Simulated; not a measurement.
In doubt: one-shot GW on d or f shells is unsure, so the values of those runs are not to be relied on.

Related calculations, starting from Cu2O (Cuprite).

The database entry behind the starting cell differs from later determinations by our own check (0.1 to 0.3 % short, probably kX units), so it need not match the best structure at ambient conditions.

```yaml
crystal:
  lattice:
    - [4.26000, 0.00000, 0.00000]
    - [0.00000, 4.26000, 0.00000]
    - [0.00000, 0.00000, 4.26000]
  atoms:
    - { symbol: Cu, position: [0.25000, 0.25000, 0.25000] }
    - { symbol: Cu, position: [0.25000, 0.75000, 0.75000] }
    - { symbol: Cu, position: [0.75000, 0.75000, 0.25000] }
    - { symbol: Cu, position: [0.75000, 0.25000, 0.75000] }
    - { symbol: O, position: [0.00000, 0.00000, 0.00000] }
    - { symbol: O, position: [0.50000, 0.50000, 0.50000] }
```

The cell and positions come from the Crystallography Open Database and are kept as given unless a step says otherwise. PAW set soft_2, made with PBE.

Gaps on one mesh (4×4×4 mesh, 322 empty bands, screening to 150 eV) as the start is changed. Program: an electronic-structure code.

```csv
run,U (eV),start gap (eV),G0W0 gap (eV)
LDA,0,0.538,1.383
"LDA+U(Cu-d,2)",2,0.678,1.545
"LDA+U(Cu-d,6)",6,0.928,1.811
```

**Question.** Fit the last column against U by a straight line and predict the withheld run, LDA+U(Cu-d,1) (U = 1). How good is the prediction?

Least squares: the means are x = 2.667 and y = 1.580 eV; Σ(x − x̄)(y − ȳ) = 1.319 and Σ(x − x̄)² = 18.67, so the slope is 0.07068.

G0W0: 1.391 +0.0707 x eV, with an r.m.s. residual of 0.009 eV. It predicts 1.462 eV; the run gave 1.467 eV, a miss of +0.005 eV, 1 % of the range of the series. The prediction is good.

The slopes are 0.065 (start) and 0.071 (G0W0) eV per unit.

Limits: not at the basis limit; d shell near the gap, gap tends to lie low; coarse k mesh.

Measured cost of this study's runs, whether or not they are used above (G0W0, Cu2O, 6 atoms, k-mesh 4×4×4, cutoff 420 eV, 322 empty bands, screening cutoff 150 eV, contour deformation), all on 1 × NVIDIA H100 80GB HBM3 (shared by up to 3 runs) with 3 threads of AMD EPYC 7R13 (Zen 3), shared host:

| level | runs | wall time |
| --- | --- | --- |
| LDA | 1 | 13 s |
| LDA+U | 3 | 9.7 to 15 s each |

[Paths, hosts, dates, memory and timing lines, banners, echoed tables and standing remarks are left out of the program output.]

[Logs are printed without paths, hosts, clocks, repeated set-up lines and the standing remarks that a program may print on its own settings, such as how far it seeks lower states.]

[Runs of the session that timed out or met a known fault of the program may be left out.]

[Cells called generated may have been cut or substituted from an entry of the Crystallography Open Database or the Materials Project.]

[Hosts, paths, dates, database ids (printed as entryN), source tags and the programs' standing remarks are cut or masked in the printed files.]
